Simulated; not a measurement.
## Charge state −1 of Se_P in BP (F-43m)

Aim: the structure, spin and electronic states of Se_P in BP (F-43m) with charge −1. The model is a cell of 54 host atoms with 1 P taken out and 1 Se put in.

Main program and level: unnamed code; plane-wave PAW DFT, r2SCAN; relaxation and single points of a defect supercell at fixed charge in a uniform background.

## 1. The structure

The cell holds 54 atoms: 27 B, 26 P and 1 Se. Its edges and angles: a = 9.623 Å, b = 9.623 Å, c = 9.623 Å, α = 60.0°, β = 60.0°, γ = 60.0°. It derives from BP (space group F-43m). Nearest the centre at fractional (0.250, 0.583, 0.583): Se10 at 0.00 Å, B35 at 1.96 Å, B29 at 1.96 Å, B17 at 1.96 Å, B33 at 1.96 Å, P28 at 3.21 Å, P14 at 3.21 Å, P6 at 3.21 Å. The cell carries charge −1.

Coordinates:

```xyz
54
Lattice="0.0000 6.8046 6.8046 6.8046 0.0000 6.8046 6.8046 6.8046 0.0000" Properties=species:S:1:pos:R:3 pbc="T T T"
B     0.0000    0.0000    0.0000
P     3.4023    3.4023    3.4023
B     2.2682    2.2682    0.0000
P     5.6705    5.6705    3.4023
B     4.5364    4.5364    0.0000
P     7.9386    7.9386    3.4023
B     2.2682    0.0000    2.2682
P     5.6705    3.4023    5.6705
B     4.5364    2.2682    2.2682
Se    7.9386    5.6705    5.6705
B     6.8046    4.5364    2.2682
P    10.2068    7.9386    5.6705
B     4.5364    0.0000    4.5364
P     7.9386    3.4023    7.9386
B     6.8046    2.2682    4.5364
P    10.2068    5.6705    7.9386
B     9.0727    4.5364    4.5364
P    12.4750    7.9386    7.9386
B     0.0000    2.2682    2.2682
P     3.4023    5.6705    5.6705
B     2.2682    4.5364    2.2682
P     5.6705    7.9386    5.6705
B     4.5364    6.8046    2.2682
P     7.9386   10.2068    5.6705
B     2.2682    2.2682    4.5364
P     5.6705    5.6705    7.9386
B     4.5364    4.5364    4.5364
P     7.9386    7.9386    7.9386
B     6.8046    6.8046    4.5364
P    10.2068   10.2068    7.9386
B     4.5364    2.2682    6.8046
P     7.9386    5.6705   10.2068
B     6.8046    4.5364    6.8046
P    10.2068    7.9386   10.2068
B     9.0727    6.8046    6.8046
P    12.4750   10.2068   10.2068
B     0.0000    4.5364    4.5364
P     3.4023    7.9386    7.9386
B     2.2682    6.8046    4.5364
P     5.6705   10.2068    7.9386
B     4.5364    9.0727    4.5364
P     7.9386   12.4750    7.9386
B     2.2682    4.5364    6.8046
P     5.6705    7.9386   10.2068
B     4.5364    6.8046    6.8046
P     7.9386   10.2068   10.2068
B     6.8046    9.0727    6.8046
P    10.2068   12.4750   10.2068
B     4.5364    4.5364    9.0727
P     7.9386    7.9386   12.4750
B     6.8046    6.8046    9.0727
P    10.2068   10.2068   12.4750
B     9.0727    9.0727    9.0727
P    12.4750   12.4750   12.4750
```

Screening for the image-charge correction: ε∞ = 9.31, ε0 = 9.42, computed on the host (DFPT, PBEsol, on the r2SCAN cell), and a cell off the functional's own equilibrium shifts the ionic part.

The cell's shortest repeat is 9.6 Å.

## 2. Relaxation, r2SCAN

Each atom starts 0.05 Å or so off its site in a random direction: a symmetric start keeps its symmetry, and would miss off-centre moves and Jahn–Teller distortions. Forces are taken on a 2×2×2 shifted mesh. The cell holds 1 electron more than the neutral one, with a uniform background that keeps it neutral on the whole.

Contents of qm1.relax/input.yaml:

```yaml
crystal:
  lattice:
    - [0.0, 2.26818541, 2.26818541]
    - [2.26818541, 0.0, 2.26818541]
    - [2.26818541, 2.26818541, 0.0]
  atoms:
    - { symbol: B, position: [0.0, 0.0, 0.0] }
    - { symbol: P, position: [0.75, 0.75, 0.75] }
  supercell: [3, 3, 3]
  defects: [{ substitution: { at: 9, symbol: Se } }]
total_charge: -1
basis:
  ecutwfc: 500
  xc_grid: 2
hamiltonian:
  xc: r2scan
  pseudopotentials: { kind: paw, paw: { folder: soft_1 } }
kpoints:
  mp_grid: { grid: [2, 2, 2], shift: [0.5, 0.5, 0.5] }
scf:
  occupations: { method: fixed }
  max_iter: 60
output:
  forces: true
  charged_corrections: { epsilon: 9.31, static_epsilon: 9.42 }
relax:
  f_tol: 0.02
  max_steps: 80
  random_displacement: { amplitude: 0.05, seed: 2104 }
checkpoint:
  write: "../qm1.relax.run"
  compress: false
  write_wavefunctions: true
  write_every: 100000
```

Launch:

```sh
dft run input.yaml --threads 4 --pin off --max-ram 7536MiB --backend cpu --events-out ev --progress --plain --runs-dir out
```

Numbers of over 12 decimals in the logs are rounded to 6 here.

Output:

```text
[... repeated set-up lines and file paths are left out, and long positions are rounded to six places ...]
Engine: dft, aarch64-unknown-linux-gnu
Pseudopotentials: kind: paw
Pseudopotential: B, paw, valence charge 3, recommended cutoff 500 eV (meta_gga), soft_1/B.paw
Pseudopotential: P, paw, valence charge 5, recommended cutoff 500 eV (meta_gga), soft_1/P.paw
Pseudopotential: Se, paw, valence charge 16, recommended cutoff 500 eV (meta_gga), soft_1/Se.paw
Functional definition: r2SCAN
  parameter k0 = 0.174
  parameter k1 = 0.065
  parameter a1 = 4.9479
  exchange = r2scan_x(k0 = k0, k1 = k1, a1 = a1)
  correlation = r2scan_c
Crystal: 54 atoms, lattice volume = 630.129 Å³
Basis set: ecut = 500 eV, 16049 PW (Γ), exchange–correlation on 144×144×144 points (8 copies of the dense FFT grid, shifted against one another)
Bands: 168, of which v1, the nominal top of the filled ones, is band 114 counted from 1 (113 counted from 0)
Symmetry: 1 space group operations
k-points: 4 of 8 (time reversal used)
Non-local potential: B, projectors of the file, l = 0: 2, l = 1: 2, l = 2: 1
Non-local potential: P, projectors of the file, l = 0: 2, l = 1: 2, l = 2: 1
Non-local potential: Se, projectors of the file, l = 0: 2, l = 1: 2, l = 2: 3, l = 3: 1
PAW form: soft (Blöchl's): semilocal exchange-correlation on the pseudo side does not see the compensation charge
PAW frozen core: B, regenerated for the run's functional (the file was generated under x = pbe(κ = 0.804, μ = 0.219515), c = pbe(β = 0.066725))
PAW frozen core: P, regenerated for the run's functional (the file was generated under x = pbe(κ = 0.804, μ = 0.219515), c = pbe(β = 0.066725))
PAW frozen core: Se, regenerated for the run's functional (the file was generated under x = pbe(κ = 0.804, μ = 0.219515), c = pbe(β = 0.066725))
PAW one-centre angular grid: B, 302 points (default); XC on 223 of its mesh's 2233 points in the sphere
PAW one-centre angular grid: P, 302 points (default); XC on 160 Gauss nodes
PAW one-centre angular grid: Se, 590 points (default); XC on 160 Gauss nodes
Initial density: superposition of atomic densities (chi_scale 0.1, normalization cell, long waves kept (reshape's long-wave potential 0.19 eV rms))
Initial wavefunctions: pseudopotential atomic-orbital guess
Functional: x = r2scan, c = r2scan; τ floored in thin density (d = 2e-4 eV/Å³)
SCF iter   1: F=—  HF=-29467.989241 eV  |F-HF|=—  |Δ(HF+E_count)|=         —  Δρ=8.78e-2  dr2=6.31e1  dr2_τ=5.88e0  ethr=3.10e-3  ⟨swp⟩=5.8  Hψ=2369  notcnv=0  defer=199
preconditioner: auto → Resta (q_TF=auto, 2.303 Å⁻¹)  ε∞=4.5  [insulator: Δε(μ)=0.002 eV  Ē_g=11.726 eV  n_scr=136 (ndim 8)  ℏωp=21.8 eV  f_vac=0.000  ε∞_Penn≈4.5]
SCF iter   2: F=—  HF=-29455.561893 eV  |F-HF|=—  |Δ(HF+E_count)|=    1.24e1  Δρ=4.32e-2  dr2=1.26e1  dr2_τ=2.51e-1  ethr=3.10e-3  ⟨swp⟩=3.8  Hψ=1226  notcnv=0  defer=199
SCF iter   3: F=—  HF=-29453.841640 eV  |F-HF|=—  |Δ(HF+E_count)|=    1.72e0  Δρ=9.39e-3  dr2=5.83e-1  dr2_τ=1.80e-2  ethr=3.10e-3  ⟨swp⟩=3.8  Hψ=999  notcnv=0  defer=202
SCF iter   4: F=—  HF=-29453.864510 eV  |F-HF|=—  |Δ(HF+E_count)|=   2.29e-2  Δρ=2.19e-3  dr2=3.96e-2  dr2_τ=1.31e-3  ethr=2.56e-4  ⟨swp⟩=3.5  Hψ=1192  notcnv=0  defer=208
SCF iter   5: F=—  HF=-29453.852908 eV  |F-HF|=—  |Δ(HF+E_count)|=   1.16e-2  Δρ=7.96e-4  dr2=2.72e-3  dr2_τ=2.54e-4  ethr=1.74e-5  ⟨swp⟩=3.8  Hψ=966  notcnv=0  defer=208
SCF iter   6: F=—  HF=-29453.853686 eV  |F-HF|=—  |Δ(HF+E_count)|=   7.78e-4  Δρ=1.91e-4  dr2=2.07e-4  dr2_τ=1.72e-5  ethr=1.19e-6  ⟨swp⟩=2.0  Hψ=1090  notcnv=0  defer=208
SCF iter   7: F=—  HF=-29453.853754 eV  |F-HF|=—  |Δ(HF+E_count)|=   6.88e-5  Δρ=4.90e-5  dr2=1.89e-5  dr2_τ=9.79e-7  ethr=9.08e-8  ⟨swp⟩=2.5  Hψ=943  notcnv=0  defer=208
SCF iter   8: F=-29453.853756 eV  HF=-29453.853757 eV  |F-HF|=1.05e-6  |Δ(HF+E_count)|=   2.77e-6  Δρ=1.11e-5  dr2=1.57e-6  dr2_τ=5.23e-8  ethr=4.39e-9  ⟨swp⟩=6.0  Hψ=2087  notcnv=0
SCF 1 converged in 8 iterations: F = -29453.853756 eV  dr2 = 1.57e-6
  greatest PAW one-centre occupation: 1.000 electrons in one spin orbital (limit 2), on the Se atom at site 9 (counted from 0), in its partial waves of l = 2
relax step   1: F+E_penalty+E_count = -29453.85375603 eV  Δ(F+E_penalty+E_count) = +0.000e0 eV  max|allowed force component| = 2.529e0 eV/Å  Δτ_max = 0.0000 Å  (8 SCF iters, dr2 threshold 1.00e-5 eV, accepted)
[... the SCF cycles and remarks between the steps are left out from here to the last step ...]
relax step   2: F+E_penalty+E_count = -29455.49568660 eV  Δ(F+E_penalty+E_count) = -1.642e0 eV  max|allowed force component| = 1.172e0 eV/Å  Δτ_max = 0.1042 Å  (5 SCF iters, dr2 threshold 1.00e-4 eV, accepted)
relax step   3: F+E_penalty+E_count = -29455.91027311 eV  Δ(F+E_penalty+E_count) = -4.146e-1 eV  max|allowed force component| = 1.322e-1 eV/Å  Δτ_max = 0.0756 Å  (4 SCF iters, dr2 threshold 8.58e-5 eV, accepted)
relax step   4: F+E_penalty+E_count = -29455.91425964 eV  Δ(F+E_penalty+E_count) = -3.987e-3 eV  max|allowed force component| = 3.462e-2 eV/Å  Δτ_max = 0.0135 Å  (5 SCF iters, dr2 threshold 1.09e-6 eV, accepted)
SCF iter   1: F=—  HF=-29455.914714 eV  |F-HF|=—  |Δ(HF+E_count)|=         —  Δρ=1.34e-4  dr2=1.23e-4  dr2_τ=4.94e-5  ethr=6.67e-7  ⟨swp⟩=5.0  Hψ=1324  notcnv=0  defer=208
SCF iter   2: F=—  HF=-29455.914719 eV  |F-HF|=—  |Δ(HF+E_count)|=   4.76e-6  Δρ=7.07e-5  dr2=2.68e-5  dr2_τ=1.61e-7  ethr=5.37e-8  ⟨swp⟩=2.0  Hψ=908  notcnv=0  defer=208
SCF iter   3: F=—  HF=-29455.914510 eV  |F-HF|=—  |Δ(HF+E_count)|=   2.09e-4  Δρ=1.14e-5  dr2=6.23e-7  dr2_τ=2.63e-8  ethr=1.18e-8  ⟨swp⟩=2.0  Hψ=941  notcnv=0  defer=206
SCF iter   4: F=-29455.914510 eV  HF=-29455.914510 eV  |F-HF|=2.03e-8  |Δ(HF+E_count)|=   1.11e-7  Δρ=3.22e-6  dr2=5.51e-8  dr2_τ=1.96e-9  ethr=4.39e-11  ⟨swp⟩=6.0  Hψ=2305  notcnv=0
SCF 5 converged in 4 iterations: F = -29455.914510 eV  dr2 = 5.51e-8
relax step   5: F+E_penalty+E_count = -29455.91451044 eV  Δ(F+E_penalty+E_count) = -2.508e-4 eV  max|allowed force component| = 7.445e-3 eV/Å  Δτ_max = 0.0026 Å  (4 SCF iters, accepted)
NSCF: frozen V_eff on 4 k-points
the band table was solved once a step of the walk had ended and its energy, with any forces and stress, was formed, with the checks that follow a solve (4006 applications of the Hamiltonian). They found nothing against the state; [...]
iter 1 solved again at ethr=2.42e-11 eV; its pass at ethr=3.10e-3 eV (dr2=5.52e-8 eV) is discarded
SCF iter   1: F=—  HF=-29455.914510 eV  |F-HF|=—  |Δ(HF+E_count)|=         —  Δρ=3.22e-6  dr2=5.51e-8  dr2_τ=1.96e-9  ethr=2.42e-11  ⟨swp⟩=1.0  Hψ=1880  notcnv=0
SCF iter   2: F=-29455.914510 eV  HF=-29455.914510 eV  |F-HF|=4.02e-9  |Δ(HF+E_count)|=   2.03e-9  Δρ=1.76e-6  dr2=1.26e-8  dr2_τ=2.04e-10  ethr=2.42e-11  ⟨swp⟩=4.0  Hψ=1773  notcnv=0
SCF 6 converged in 2 iterations: F = -29455.914510 eV  dr2 = 1.26e-8
NSCF: frozen V_eff on 4 k-points
the band table was solved once a step of the walk had ended and its energy, with any forces and stress, was formed, with the checks that follow a solve (2520 applications of the Hamiltonian). They found nothing against the state; [...]
SCF converged after 2 iterations
Free energy (F): -29455.914510 eV
Harris-Foulkes:  -29455.914510 eV  (|F-HF|=4.02e-9)
Internal energy: -29455.914510 eV  (E = F + TS)
E sigma→0 (E₀):  -29455.914510 eV
Fermi energy:    10.990015 eV
--- Per-component energies (eV) ---
  E_band       = 135.687039
  E_kinetic    = 3322.251588
  E_local      = -4905.609956  (includes V_loc(G=0)·N_el)
  E_nonlocal   = 667.960435
  E_hartree    = 2188.397182
  E_xc         = -2765.991029
  E_vxc        = -2993.020168  (∫ρ·V_xc dr)
  E_paw        = -19008.367990  (= ΣΔE_a)
  E_vpaw       = -469.173148  (= ΣTr[D̂ρ^β])
  E_aug_tail   = 0.000006  (compensation charges beyond the density's cutoff)
  E_vtau       = 136.483396  (kinetic-family band-sum trace: ∫τ·v_τ [+ j·A + Jᵃ·Aᵃ] dr)
  E_ewald      = -8949.930149
  E_core_change = -4.624598  (= ΣΔE_core)
  E_smearing   = -0.000000  (= −TS)
  E_closure    = -0.000000  (closes the sum)
  E_deformation_potential = -16.371314  (in the stress; not in F)
  Σ components = -29455.914510   (vs F -29455.914510, Δ=0.00e0)
--- Forces (eV/Å), atoms counted from 1 ---
  atom   1  B      0.00027808    -0.00151616    -0.00007166
  atom   2  P     -0.00219428     0.00129581     0.00121500
  [... 5 atoms left out ...]
  atom   8  P      0.00487721     0.00210544    -0.00209869
  [... 1 atom left out ...]
  atom  10  Se     0.00004789     0.00414474    -0.00035376
  [... 3 atoms left out ...]
  atom  14  P      0.00013349    -0.00094541     0.00067077
  [... 1 atom left out ...]
  atom  16  P     -0.00252654     0.00060988    -0.00024996
  atom  17  B      0.00604036    -0.00746925    -0.00713753
  [... 4 atoms left out ...]
  atom  22  P     -0.00026628     0.00198736    -0.00060159
  [... 3 atoms left out ...]
  atom  26  P     -0.00057416    -0.00221768     0.00119740
  [... 2 atoms left out ...]
  atom  29  B     -0.00100931    -0.00419614     0.00357906
  [... 3 atoms left out ...]
  atom  33  B     -0.00436263     0.00056523     0.00235078
  [... 1 atom left out ...]
  atom  35  B     -0.00473804    -0.00312726    -0.00302455
  [... 19 atoms left out ...]
  max |Σ_I F_I| component: 4.26e-3 eV/Å
--- Charged-cell corrections in eV (Makov–Payne, q = -1.000 e, ε = 9.420) ---
  F (periodic)     = -29455.914510  (uncorrected; the corrections below are reported, never added to it)
  E_corr1          = +0.257494  (monopole, q²α_M/2εL)
  F Makov-Payne    = -29455.657016  (F + E_corr1; no measured alignment; for a localised charge, not one spread in a band: unchecked)
  no potential alignment in this run, which stands beside a crystal: run the host's input off dft write-host-input, and read the two finished runs by dft place-levels (neither reads a slab, a wire or a sheet, whose cell leaves a vacuum)
--- Band table (eV) ---
  k-point 0: bands = ["-40.8660", "-40.8659", "-40.8593", "-40.8522", [... 160 left out ...] "15.6979", "15.8482", "15.8485", "16.8460"]
  k-point 1: bands = ["-40.8660", "-40.8659", "-40.8593", "-40.8522", [... 160 left out ...] "15.7832", "15.7911", "15.9056", "15.9639"]
  [... further k-points left out ...]
--- Relaxed structure (5 steps of the walk, 5 accepted, 0 SCFs on fresh bases) ---
  F+E_penalty+E_count = -29455.91451044 eV   max|allowed force component| = 7.445e-3 eV/Å
  atoms:
    - { symbol: B, position: [-0.000858, 0.000198, 0.001358] }
    - { symbol: P, position: [0.249444, 0.249839, 0.250979] }
    [... 5 atoms left out ...]
    - { symbol: P, position: [0.248913, 0.582793, 0.249716] }
    [... 1 atom left out ...]
    - { symbol: Se, position: [0.248966, 0.582848, 0.583972] }
    [... 3 atoms left out ...]
    - { symbol: P, position: [0.248935, 0.918663, 0.249760] }
    [... 1 atom left out ...]
    - { symbol: P, position: [0.248547, 0.918673, 0.583578] }
    - { symbol: B, position: [-0.016242, 0.672659, 0.673792] }
    [... 4 atoms left out ...]
    - { symbol: P, position: [0.584783, 0.248613, 0.583961] }
    [... 3 atoms left out ...]
    - { symbol: P, position: [0.584767, 0.582834, 0.249755] }
    [... 2 atoms left out ...]
    - { symbol: B, position: [0.338826, 0.317476, 0.673869] }
    [... 3 atoms left out ...]
    - { symbol: B, position: [0.338770, 0.672708, 0.318692] }
    [... 1 atom left out ...]
    - { symbol: B, position: [0.337080, 0.670973, 0.672120] }
    [... 19 atoms left out ...]
```

Wall time 2.1 min (4 threads of Arm Neoverse V2, shared host); peak memory 3.1 GiB; 7.9 min of CPU time.

Step by step:

| step | energy less that of the first step (eV) | largest force component (eV/Å) |
| --- | --- | --- |
| 1 | 0.0000 | 2.5286 |
| 2 | -1.6419 | 1.1717 |
| 3 | -2.0565 | 0.1322 |
| 4 | -2.0605 | 0.0346 |
| 5 | -2.0608 | 0.0074 |

The atoms that moved most (Å, from the sites as typed, ahead of the random displacement, the mean shift of all atoms taken out):

| atom | dx | dy | dz | length |
| --- | --- | --- | --- | --- |
| B29 | -0.066 | 0.083 | -0.066 | 0.125 |
| B33 | -0.066 | -0.066 | 0.082 | 0.124 |
| B17 | 0.082 | -0.065 | -0.065 | 0.124 |
| B35 | 0.059 | 0.059 | 0.059 | 0.103 |
| P46 | -0.007 | -0.013 | -0.013 | 0.019 |
| P8 | -0.013 | -0.013 | -0.007 | 0.019 |
| P4 | -0.013 | -0.007 | -0.013 | 0.019 |
| P52 | 0.011 | -0.012 | 0.005 | 0.017 |

The largest force component ends at 0.0074 eV/Å, within the tolerance of 0.02 eV/Å. The energy fell by 2.06 eV, counted from the randomly displaced start.

Neighbours of Se10 at the end:

| atom | distance (Å) |
| --- | --- |
| B35 | 2.077 |
| B17 | 2.084 |
| B33 | 2.084 |
| B29 | 2.085 |
| P4 | 3.217 |
| P8 | 3.217 |
| P46 | 3.217 |
| P26 | 3.224 |
| P14 | 3.224 |
| P22 | 3.224 |
| P6 | 3.224 |
| P48 | 3.224 |
| P52 | 3.224 |
| P28 | 3.228 |
| P16 | 3.228 |
| P12 | 3.228 |

(Part 1 of 2 ends here.)

[Logs are printed without paths, hosts, clocks, repeated set-up lines and the standing remarks that a program may print on its own settings, such as how far it seeks lower states.]

[Hosts, paths, dates, database ids (printed as entryN), source tags and the programs' standing remarks are cut or masked in the printed files.]

[A defect's name tells the site on which it was built; relaxed atoms can leave that site.]

[For some hosts the program warned that the k-mesh of the response run may be too coarse for force constants and the static dielectric constant; such warnings are not shown here.]
